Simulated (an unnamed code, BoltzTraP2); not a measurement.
**Carriers in ZnGaAsSe**

Wanted: the gap, valleys, effective masses and constant-relaxation-time transport of ZnGaAsSe.

Program: the unnamed code. Level of theory: DFT PBEsol+D3(BJ), scalar-relativistic, plane waves, PAW. Results are calculated unless marked as measured.

### Step 1. Set-up

It takes space group R3m (No. 160, trigonal). The conventional cell has a = 4.058 Å, b = 4.058 Å, c = 19.922 Å, α = 90.00°, β = 90.00°, γ = 120.00°. Nearest to Zn lie 1 As at 2.46 Å and 3 Se at 2.50 Å. Nearest to Ga lie 3 As at 2.47 Å and 1 Se at 2.51 Å. As has 1 Zn at 2.46 Å and 3 Ga at 2.47 Å nearest. Nearest to Se lie 3 Zn at 2.50 Å and 1 Ga at 2.51 Å. Farther neighbours and most contacts between anions are not listed.

### Step 2. A first look on a coarse mesh

A coarse mesh with broad smearing shows cheaply whether there is a gap and how far the cell is from rest. The later settings follow from it.

The input, input.yaml:

```yaml
crystal:
  lattice:
    - [2.028784, 1.171319, 6.640638]
    - [-2.028784, 1.171319, 6.640638]
    - [0.0, -2.342637, 6.640638]
  atoms:
    - { symbol: Zn, position: [0.998127, 0.998127, 0.998127] }
    - { symbol: Ga, position: [0.501602, 0.501602, 0.501602] }
    - { symbol: As, position: [0.874544, 0.874544, 0.874544] }
    - { symbol: Se, position: [0.375726, 0.375726, 0.375726] }
kpoints:
  mp_grid: { grid: [6, 6, 6] }
hamiltonian:
  xc: pbesol
  dispersion: d3bj
scf:
  occupations: { method: gaussian, width: 0.1 }
output:
  forces: true
  stress: true
  eigenvalues: true
```

The run is started by

```console
$ dft run input.yaml --threads 2 --pin off --max-ram 5120MiB --backend cpu --events-out ev --progress --plain --runs-dir out
```

Numbers of over 12 decimals in the logs are rounded to 6 here.

Output:

```text
basis.fft_grid_basis auto: the FFT boxes are laid along the combinations [[1, 0, -1], [0, 1, -1], [0, 0, 1]] of the cell's own vectors, 4.058, 4.058 and 7.042 Å long. The dense box has 30×30×48 points. Along the cell's own vectors, as sized, it would have 48×48×48, 2.56 times as many. Of the 6 symmetry operations that the crystal satisfies within crystal.symmetry.tolerance (time reversal apart; of a slab, those that  [...]
Engine: dft, x86_64-unknown-linux-gnu
Pseudopotentials: kind: paw
Pseudopotential: Zn, paw, valence charge 12, recommended cutoff 420 eV (normal), Zn.paw
Pseudopotential: Ga, paw, valence charge 13, recommended cutoff 420 eV (normal), Ga.paw
Pseudopotential: As, paw, valence charge 15, recommended cutoff 420 eV (normal), As.paw
Pseudopotential: Se, paw, valence charge 16, recommended cutoff 420 eV (normal), Se.paw
Functional definition: PBEsol
  exchange = pbesol_x
  correlation = pbesol_c
Crystal: 4 atoms, lattice volume = 94.683 Å³
Basis set: ecut = 420 eV, 1853 PW (Γ), FFT grids on a1−a3, a2−a3, a3, exchange–correlation on 60×60×96 points (8 copies of the dense FFT grid, shifted against one another)
Bands: 34, of which v1, the nominal top of the filled ones, is band 28 counted from 1 (27 counted from 0)
Symmetry: 6 space group operations
Space group: R3m (ITA 160), of the structure as read, at distance tolerance 4.6e-5 Å
k-points: 32 of 216 (time reversal used)
Non-local potential: Zn, projectors of the file, l = 0: 2, l = 1: 2, l = 2: 3, l = 3: 1
Non-local potential: Ga, projectors of the file, l = 0: 2, l = 1: 2, l = 2: 3, l = 3: 1
Non-local potential: As, projectors of the file, l = 0: 2, l = 1: 2, l = 2: 3, l = 3: 1
Non-local potential: Se, projectors of the file, l = 0: 2, l = 1: 2, l = 2: 3, l = 3: 1
PAW form: soft (Blöchl's): semilocal exchange-correlation on the pseudo side does not see the compensation charge
PAW frozen core: Zn, regenerated for the run's functional, and the local potential with it (the file was generated under x = pbe(κ = 0.804, μ = 0.219515), c = pbe(β = 0.066725))
PAW frozen core: Ga, regenerated for the run's functional, and the local potential with it (the file was generated under x = pbe(κ = 0.804, μ = 0.219515), c = pbe(β = 0.066725))
PAW frozen core: As, regenerated for the run's functional, and the local potential with it (the file was generated under x = pbe(κ = 0.804, μ = 0.219515), c = pbe(β = 0.066725))
PAW frozen core: Se, regenerated for the run's functional, and the local potential with it (the file was generated under x = pbe(κ = 0.804, μ = 0.219515), c = pbe(β = 0.066725))
PAW one-centre angular grid: Zn, 590 points (default); XC on 64 Gauss nodes
PAW one-centre angular grid: Ga, 590 points (default); XC on 64 Gauss nodes
PAW one-centre angular grid: As, 590 points (default); XC on 64 Gauss nodes
PAW one-centre angular grid: Se, 590 points (default); XC on 64 Gauss nodes
Initial density: superposition of atomic densities (neutral atoms: chi_scale 0, normalization atom), corrected by the library's trained network
Initial wavefunctions: pseudopotential atomic-orbital guess
Functional: x = pbesol(κ = 0.804, μ = 0.123457), c = pbesol(β = 0.046)
SCF iter   1: F=—  HF=-17264.297192 eV  |F-HF|=—  |Δ(HF+E_count)|=         —  Δρ=3.46e-3  dr2=1.54e-2  ethr=1.77e-3  ⟨swp⟩=5.3  Hψ=4281  notcnv=0
preconditioner: auto → Resta (q_TF=auto, 2.500 Å⁻¹)  ε∞=4.3  [insulator: Δε(μ)=0.441 eV  Ē_g=12.611 eV  σ=0.100 eV  W_gap=1.00  n_scr=28 (ndim 8)  ℏωp=22.9 eV  f_vac=0.114  D(μ)=0.00/eV (n_scr^D=0)  ε∞_Penn≈4.3]
SCF iter   2: F=—  HF=-17264.291880 eV  |F-HF|=—  |Δ(HF+E_count)|=   5.31e-3  Δρ=1.43e-3  dr2=3.12e-3  ethr=2.75e-5  ⟨swp⟩=2.2  Hψ=1829  notcnv=0
SCF iter   3: F=—  HF=-17264.291440 eV  |F-HF|=—  |Δ(HF+E_count)|=   4.39e-4  Δρ=1.05e-3  dr2=1.05e-3  ethr=5.57e-6  ⟨swp⟩=2.0  Hψ=1618  notcnv=0
automatic band count: iteration 3 solves 33 bands in place of 34: the levels show a gap, and the empty bands left out lie too high to hold charge; the band table lists the bands solved (type scf.n_extra_bands for more)
SCF iter   4: F=—  HF=-17264.291218 eV  |F-HF|=—  |Δ(HF+E_count)|=   2.22e-4  Δρ=3.36e-4  dr2=1.56e-4  ethr=1.87e-6  ⟨swp⟩=2.0  Hψ=1381  notcnv=0
SCF iter   5: F=—  HF=-17264.291276 eV  |F-HF|=—  |Δ(HF+E_count)|=   5.84e-5  Δρ=1.15e-4  dr2=1.99e-5  ethr=2.79e-7  ⟨swp⟩=2.0  Hψ=1618  notcnv=0
SCF iter   6: F=—  HF=-17264.291298 eV  |F-HF|=—  |Δ(HF+E_count)|=   2.16e-5  Δρ=1.02e-4  dr2=5.95e-6  ethr=3.55e-8  ⟨swp⟩=2.0  Hψ=1618  notcnv=0
SCF iter   7: F=—  HF=-17264.291297 eV  |F-HF|=—  |Δ(HF+E_count)|=   1.39e-6  Δρ=2.23e-5  dr2=3.16e-7  ethr=1.06e-8  ⟨swp⟩=2.0  Hψ=1618  notcnv=0
SCF iter   8: F=-17264.291297 eV  HF=-17264.291297 eV  |F-HF|=1.31e-8  |Δ(HF+E_count)|=   6.81e-7  Δρ=5.51e-6  dr2=1.69e-8  ethr=1.79e-10  ⟨swp⟩=6.3  Hψ=4579  notcnv=0
SCF 1 converged in 8 iterations: F = -17264.291297 eV  dr2 = 1.69e-8
  greatest PAW one-centre occupation: 1.000 electrons in one spin orbital (limit 2), on the Se atom at site 3 (counted from 0), in its partial waves of l = 2
SCF converged after 8 iterations
Free energy (F): -17264.291297 eV
Harris-Foulkes:  -17264.291297 eV  (|F-HF|=1.31e-8)
Internal energy: -17264.291293 eV  (E = F + TS)
E sigma→0 (E₀):  -17264.291295 eV
Entropy (-TS):   -0.000004 eV (-0.001 meV/atom)
Fermi energy:    7.118967 eV
--- Per-component energies (eV) ---
  E_band       = -729.515293
  E_kinetic    = 467.222954
  E_local      = -8439.972560  (includes V_loc(G=0)·N_el)
  E_nonlocal   = -219.430734
  E_hartree    = 4054.492036
  E_xc         = -384.900162
  E_vxc        = -286.275877  (∫ρ·V_xc dr)
  E_paw        = -7402.118813  (= ΣΔE_a)
  E_vpaw       = -360.051358  (= ΣTr[D̂ρ^β])
  E_aug_tail   = -0.001044  (compensation charges beyond the density's cutoff)
  E_ewald      = -5342.098623
  E_disp       = -1.119560  (pairwise vdW)
  E_core_change = 3.635212  (= ΣΔE_core)
  E_smearing   = -0.000004  (= −TS)
  E_closure    = -0.000000  (closes the sum)
  Σ components = -17264.291297   (vs F -17264.291297, Δ=0.00e0)
--- Forces (eV/Å), atoms counted from 1 ---
  atom   1  Zn     0.00000000    -0.00000000    -0.02540988
  atom   2  Ga     0.00000000     0.00000000     0.00009365
  atom   3  As     0.00000000     0.00000000     0.02573791
  atom   4  Se     0.00000000    -0.00000000    -0.00039845
  max |Σ_I F_I| component: 2.32e-5 eV/Å
--- Stress (GPa, compression-positive) ---
       -4.768408       0.000000      -0.000000
        0.000000      -4.768408       0.000000
       -0.000000       0.000000      -4.737681
  P = ⅓ Tr σ = -4.7582 GPa (-47.582 kbar)
--- Band table (eV; the first three rows and the last of 32) ---
  k-point 0: bands = [... 24 lower, 5.6863, 6.7523, 6.8843, 6.8843, 7.3386, 8.3569, 11.2450, 11.2450, ... 1 higher]
  k-point 1: bands = [... 24 lower, 4.7456, 5.4274, 6.3695, 6.3762, 9.0028, 9.5483, 10.9404, 11.9122, ... 1 higher]
  k-point 2: bands = [... 24 lower, 3.3327, 5.0068, 5.3905, 5.6004, 9.3223, 10.0864, 10.8489, 12.4943, ... 1 higher]
  k-point 31: bands = [... 24 lower, 5.8514, 5.8514, 6.5972, 6.5972, 8.2303, 9.1565, 11.6066, 11.6066, ... 1 higher]
```

Elapsed: 1.9 s, on 2 threads of AMD EPYC 9R45, shared host; peak memory 0.45 GiB; 3.6 s of CPU time.

This step gave:

| Property | Result |
| --- | --- |
| free energy | -17264.2913 eV |
| pressure | -4.758 GPa |
| energy per atom | -4316.0728 eV |
| volume per atom | 23.67 Å³ |
| VBM k | 0, 0, 0 |
| CBM k | 0, 0, 0 |
| gap on the ground-state mesh | 0.4542 eV |
| direct gap on the ground-state mesh | 0.4542 eV |

The cell starts stretched (-4.8 GPa), and the mesh shows a gap of 0.45 eV.

### Step 3. Relaxation

Gaps and masses hang on the geometry, which is therefore relaxed at this level first.

input.yaml, the sections that differ from step 2:

```yaml
kpoints:
  mp_grid: { grid: [12, 12, 12] }
scf:
  occupations: { method: gaussian, width: 0.02 }
relax:
  adjacent_minimum: "off"
  f_tol: 0.005
  max_steps: 80
  cell: { stress_tol: 0.05 }
# crystal, hamiltonian, output: as in step 2
```

Output:

```text
[...]
Crystal: 4 atoms, lattice volume = 94.683 Å³
Basis set: ecut = 420 eV, 1853 PW (Γ), FFT grids on a1−a3, a2−a3, a3, exchange–correlation on 60×60×96 points (8 copies of the dense FFT grid, shifted against one another)
Bands: 34, of which v1, the nominal top of the filled ones, is band 28 counted from 1 (27 counted from 0)
Symmetry: 6 space group operations
[...]
k-points: 189 of 1728 (time reversal used)
[...]
SCF iter   1: F=—  HF=-17264.314891 eV  |F-HF|=—  |Δ(HF+E_count)|=         —  Δρ=3.64e-3  dr2=1.71e-2  ethr=1.77e-3  ⟨swp⟩=6.1  Hψ=26608  notcnv=0
[...]
SCF iter   8: F=-17264.308593 eV  HF=-17264.308593 eV  |F-HF|=2.38e-8  |Δ(HF+E_count)|=   7.59e-7  Δρ=5.16e-6  dr2=1.54e-8  ethr=1.79e-10  ⟨swp⟩=8.0  Hψ=28327  notcnv=0
SCF 1 converged in 8 iterations: F = -17264.308593 eV  dr2 = 1.54e-8
[...]
relax step   1: F+E_penalty+E_count = -17264.30859327 eV  Δ(F+E_penalty+E_count) = +0.000e0 eV  max|allowed force component| = 2.916e-2 eV/Å  Δτ_max = 0.0000 Å  P = -4.750 GPa  Ω = 94.683 Å³  (8 SCF iters, dr2 threshold 1.00e-7 eV, accepted)
Crystal: 4 atoms, lattice volume = 88.398 Å³
Basis set: ecut = 420 eV, 1737 PW (Γ), FFT grids on a1−a3, a2−a3, a3, exchange–correlation on 60×60×96 points (8 copies of the dense FFT grid, shifted against one another)
[...]
iter 1 solved again at ethr=4.28e-5 eV; its pass at ethr=3.10e-3 eV (dr2=2.40e-2 eV) is discarded
[...]
SCF iter   8: F=-17264.422696 eV  HF=-17264.422696 eV  |F-HF|=8.04e-8  |Δ(HF+E_count)|=   1.46e-7  Δρ=9.36e-6  dr2=5.49e-8  ethr=7.14e-10  ⟨swp⟩=5.2  Hψ=27684  notcnv=0
SCF 2 converged in 8 iterations: F = -17264.422696 eV  dr2 = 5.49e-8
relax step   2: F+E_penalty+E_count = -17264.42269608 eV  Δ(F+E_penalty+E_count) = -1.141e-1 eV  max|allowed force component| = 5.476e-2 eV/Å  Δτ_max = 0.0053 Å  P = -0.724 GPa  Ω = 88.398 Å³  energy of the carried Pulay correction = +1.498e-3 eV  (8 SCF iters, dr2 threshold 4.00e-7 eV, accepted)
Crystal: 4 atoms, lattice volume = 87.345 Å³
Basis set: ecut = 420 eV, 1731 PW (Γ), FFT grids on a1−a3, a2−a3, a3, exchange–correlation on 60×60×96 points (8 copies of the dense FFT grid, shifted against one another)
[...]
SCF iter   6: F=-17264.425235 eV  HF=-17264.425235 eV  |F-HF|=1.03e-7  |Δ(HF+E_count)|=   1.01e-7  Δρ=1.11e-5  dr2=1.21e-7  ethr=7.14e-10  ⟨swp⟩=5.2  Hψ=27673  notcnv=0
SCF 3 converged in 6 iterations: F = -17264.425235 eV  dr2 = 1.21e-7
relax step   3: F+E_penalty+E_count = -17264.42523534 eV  Δ(F+E_penalty+E_count) = -2.539e-3 eV  max|allowed force component| = 1.792e-2 eV/Å  Δτ_max = 0.0065 Å  P = +0.117 GPa  Ω = 87.345 Å³  energy of the carried Pulay correction = +1.759e-3 eV  (6 SCF iters, dr2 threshold 4.00e-7 eV, accepted)
[...]
relax step   4: F+E_penalty+E_count = -17264.42527223 eV  Δ(F+E_penalty+E_count) = -3.689e-5 eV  max|allowed force component| = 2.094e-3 eV/Å  Δτ_max = 0.0014 Å  P = -0.000 GPa  Ω = 87.488 Å³  energy of the carried Pulay correction = +1.723e-3 eV  (5 SCF iters, dr2 threshold 4.42e-8 eV, accepted)
Basis set: ecut = 420 eV, 1731 PW (Γ), FFT grids on a1−a3, a2−a3, a3, exchange–correlation on 54×54×96 points (8 copies of the dense FFT grid, shifted against one another)
[...]
SCF iter   8: F=-17264.423613 eV  HF=-17264.423613 eV  |F-HF|=3.64e-12  |Δ(HF+E_count)|=  1.06e-10  Δρ=9.30e-8  dr2=1.16e-11  ethr=1.00e-12  ⟨swp⟩=4.2  Hψ=23296  notcnv=0
SCF 5 converged in 8 iterations: F = -17264.423613 eV  dr2 = 1.16e-11
relax step   5: F+E_penalty+E_count = -17264.42361255 eV  Δ(F+E_penalty+E_count) = +1.660e-3 eV  max|allowed force component| = 1.855e-3 eV/Å  Δτ_max = 0.0000 Å  P = -0.004 GPa  Ω = 87.488 Å³  stress off target by 5.90e-3 GPa  SCF on the basis re-selected at this cell (its energy is not comparable with the rows above)  (8 SCF iters)
basis re-selected at this cell: Δ(F+E_penalty+E_count) = +1.660e-3 eV, ΔP = -0.004 GPa vs the last step (what re-selecting the basis moved, of the pressure what is left beyond the Pulay correction that the steps carried, after the strain that the cell walked since its last selection, with what the two solves' SCF thresholds leave and, on support functions, any second-order correction that the steps lacked; it is no measure of the basis error at this ecutwfc). The dense FFT grid was sized anew with the basis: this SCF ran on 27×27×48 points, the steps before it on 30×30×48, so part of this shift can come from that change (see relax.cell in the input reference). [rest of the remark cut]
SCF converged after 8 iterations
Free energy (F): -17264.423613 eV
[...]
Internal energy: -17264.423613 eV  (E = F + TS)
E sigma→0 (E₀):  -17264.423613 eV
Fermi energy:    8.417197 eV
[...]
--- Forces (eV/Å), atoms counted from 1 ---
  atom   1  Zn     0.00000000     0.00000000     0.00010747
  atom   2  Ga     0.00000000     0.00000000     0.00020298
  atom   3  As     0.00000000     0.00000000     0.00154421
  atom   4  Se     0.00000000    -0.00000000    -0.00185466
  max |Σ_I F_I| component: 7.27e-9 eV/Å
--- Stress (GPa, compression-positive) ---
       -0.005896       0.000000       0.000000
        0.000000      -0.005896       0.000000
        0.000000       0.000000      -0.000169
  P = ⅓ Tr σ = -0.0040 GPa (-0.040 kbar)
--- Band table (eV; the first three rows and the last of 189) ---
  k-point 0: bands = [... 24 lower, 6.6465, 7.8187, 7.9619, 7.9619, 8.8722, 9.6003, 12.3535, 12.3535, ... 2 higher]
  k-point 1: bands = [... 24 lower, 6.5623, 7.0366, 7.7099, 7.7859, 9.6226, 10.1254, 12.2071, 12.6230, ... 2 higher]
  k-point 2: bands = [... 24 lower, 5.8085, 6.3505, 7.3749, 7.3868, 10.4202, 10.8082, 12.0310, 13.0356, ... 2 higher]
  k-point 188: bands = [... 24 lower, 6.8379, 6.8379, 7.6243, 7.6243, 9.6285, 10.3929, 12.7641, 12.7641, ... 2 higher]
--- Relaxed structure (4 steps of the walk, 4 accepted, 1 SCFs on fresh bases) ---
  F+E_penalty+E_count = -17264.42361255 eV   max|allowed force component| = 1.855e-3 eV/Å   (the final SCF, on the basis selected at the relaxed cell)
  cell:  # Å, volume = 87.4885 Å³
    - [1.974726, 1.140108, 6.476595]
    - [-1.974726, 1.140108, 6.476595]
    - [-1.0690909408675152e-17, -2.280216, 6.476595]
  atoms:
    - { symbol: Zn, position: [0.998118, 0.998118, 0.998118] }
    - { symbol: Ga, position: [0.501468, 0.501468, 0.501468] }
    - { symbol: As, position: [0.874789, 0.874789, 0.874789] }
    - { symbol: Se, position: [0.375624, 0.375624, 0.375624] }
```

Wall time 52 s (2 threads); peak memory 0.83 GiB; 1.7 min of CPU time.

The steps of the relaxation:

```csv
step,energy less that of the first step (eV),largest force component (eV/Å),pressure (GPa),volume (Å³)
1,0.0000,0.0292,-4.75,94.68
2,-0.1141,0.0548,-0.72,88.40
3,-0.1166,0.0179,0.12,87.35
4,-0.1167,0.0021,0.00,87.49
5*,-0.1150,0.0019,0.00,87.49
```

Relaxation steps marked * repeat the geometry before them on a plane-wave basis chosen anew for their cell, so energy and pressure can jump there.

Forces are held to the 6 operations that the run works with; a distortion that breaks them can't arise in this run.

```csv
"conventional cell, symmetrised",before,after,change
a (Å),4.058,3.949,-2.7 %
b (Å),4.058,3.949,-2.7 %
c (Å),19.922,19.430,-2.5 %
volume (Å³/atom),23.67,21.87,-7.6 %
```

The relaxed structure:

```xyz
4
Lattice="1.9747 1.1401 6.4766 -1.9747 1.1401 6.4766 0.0000 -2.2802 6.4766" Properties=species:S:1:pos:R:3 pbc="T T T"
Zn    0.0000    0.0000   19.3932
Ga    0.0000    0.0000    9.7434
As    0.0000    0.0000   16.9970
Se    0.0000    0.0000    7.2983
```

This step gave:

- free energy: -17264.4236 eV
- pressure: -0.003987 GPa
- energy per atom: -4316.1059 eV
- volume per atom: 21.87 Å³
- gap on the ground-state mesh: 0.9103 eV
- direct gap on the ground-state mesh: 0.9103 eV

The relaxation ends with a largest force component of 0.0019 eV/Å and a pressure of 0.00 GPa.

### Step 4. Tight relaxation

The runs that follow take small differences, which need a base closer to rest than an ordinary relaxation gives.

The input, input.yaml:

```yaml
crystal:
  lattice:
    - [1.9747255359, 1.1401084823, 6.476594542]
    - [-1.9747255359, 1.1401084823, 6.476594542]
    - [0.0, -2.280216477, 6.4765946278]
  atoms:
    - { symbol: Zn, position: [0.9981180133, 0.9981180133, 0.9981180133] }
    - { symbol: Ga, position: [0.5014677557, 0.5014677557, 0.5014677557] }
    - { symbol: As, position: [0.8747887442, 0.8747887442, 0.8747887442] }
    - { symbol: Se, position: [0.3756244868, 0.3756244868, 0.3756244868] }
kpoints:
  mp_grid: { grid: [12, 12, 12] }
hamiltonian:
  xc: pbesol
  dispersion: d3bj
scf:
  occupations: { method: fixed }
output:
  forces: true
  stress: true
  eigenvalues: true
relax:
  adjacent_minimum: "off"
  f_tol: 0.001
  max_steps: 60
  cell: { stress_tol: 0.01 }
```

Output:

```text
[...]
Crystal: 4 atoms, lattice volume = 87.488 Å³
Basis set: ecut = 420 eV, 1731 PW (Γ), FFT grids on a1−a3, a2−a3, a3, exchange–correlation on 54×54×96 points (8 copies of the dense FFT grid, shifted against one another)
Bands: 34, of which v1, the nominal top of the filled ones, is band 28 counted from 1 (27 counted from 0)
Symmetry: 6 space group operations
[...]
--- Relaxed structure (2 steps of the walk, 2 accepted, 1 SCFs on fresh bases) ---
[...]
cell:  # Å, volume = 87.4847 Å³
    - [1.974663, 1.140072, 6.476724]
    - [-1.974663, 1.140072, 6.476724]
    - [0, -2.280144, 6.476724]
  atoms:
    - { symbol: Zn, position: [0.998119, 0.998119, 0.998119] }
    - { symbol: Ga, position: [0.501465, 0.501465, 0.501465] }
    - { symbol: As, position: [0.874797, 0.874797, 0.874797] }
    - { symbol: Se, position: [0.375619, 0.375619, 0.375619] }
[key lines of the parts left out:]
SCF converged after 6 iterations
Free energy (F): -17264.423613 eV
Fermi energy:    7.962896 eV
P = ⅓ Tr σ = -0.0011 GPa (-0.011 kbar)
```

The job ended after 29 s (2 threads; peak memory 0.8 GiB; 57 s of CPU time).

Little changed from the start: no atom moved by 0.005 Å and no cell edge by 0.1 %.

This step gave:

```yaml
pressure: -0.001087 GPa
gap_on_the_ground_state_mesh: 0.9102 eV
direct_gap_on_the_ground_state_mesh: 0.9102 eV
```

(Part 1 of 3 ends here.)

[Launcher and loader lines and one remark on files are left out of these logs.]

[Logs are printed without paths, hosts, clocks, repeated set-up lines and the standing remarks that a program may print on its own settings, such as how far it seeks lower states.]

[Hosts, paths, dates, database ids (printed as entryN), source tags and the programs' standing remarks are cut or masked in the printed files.]
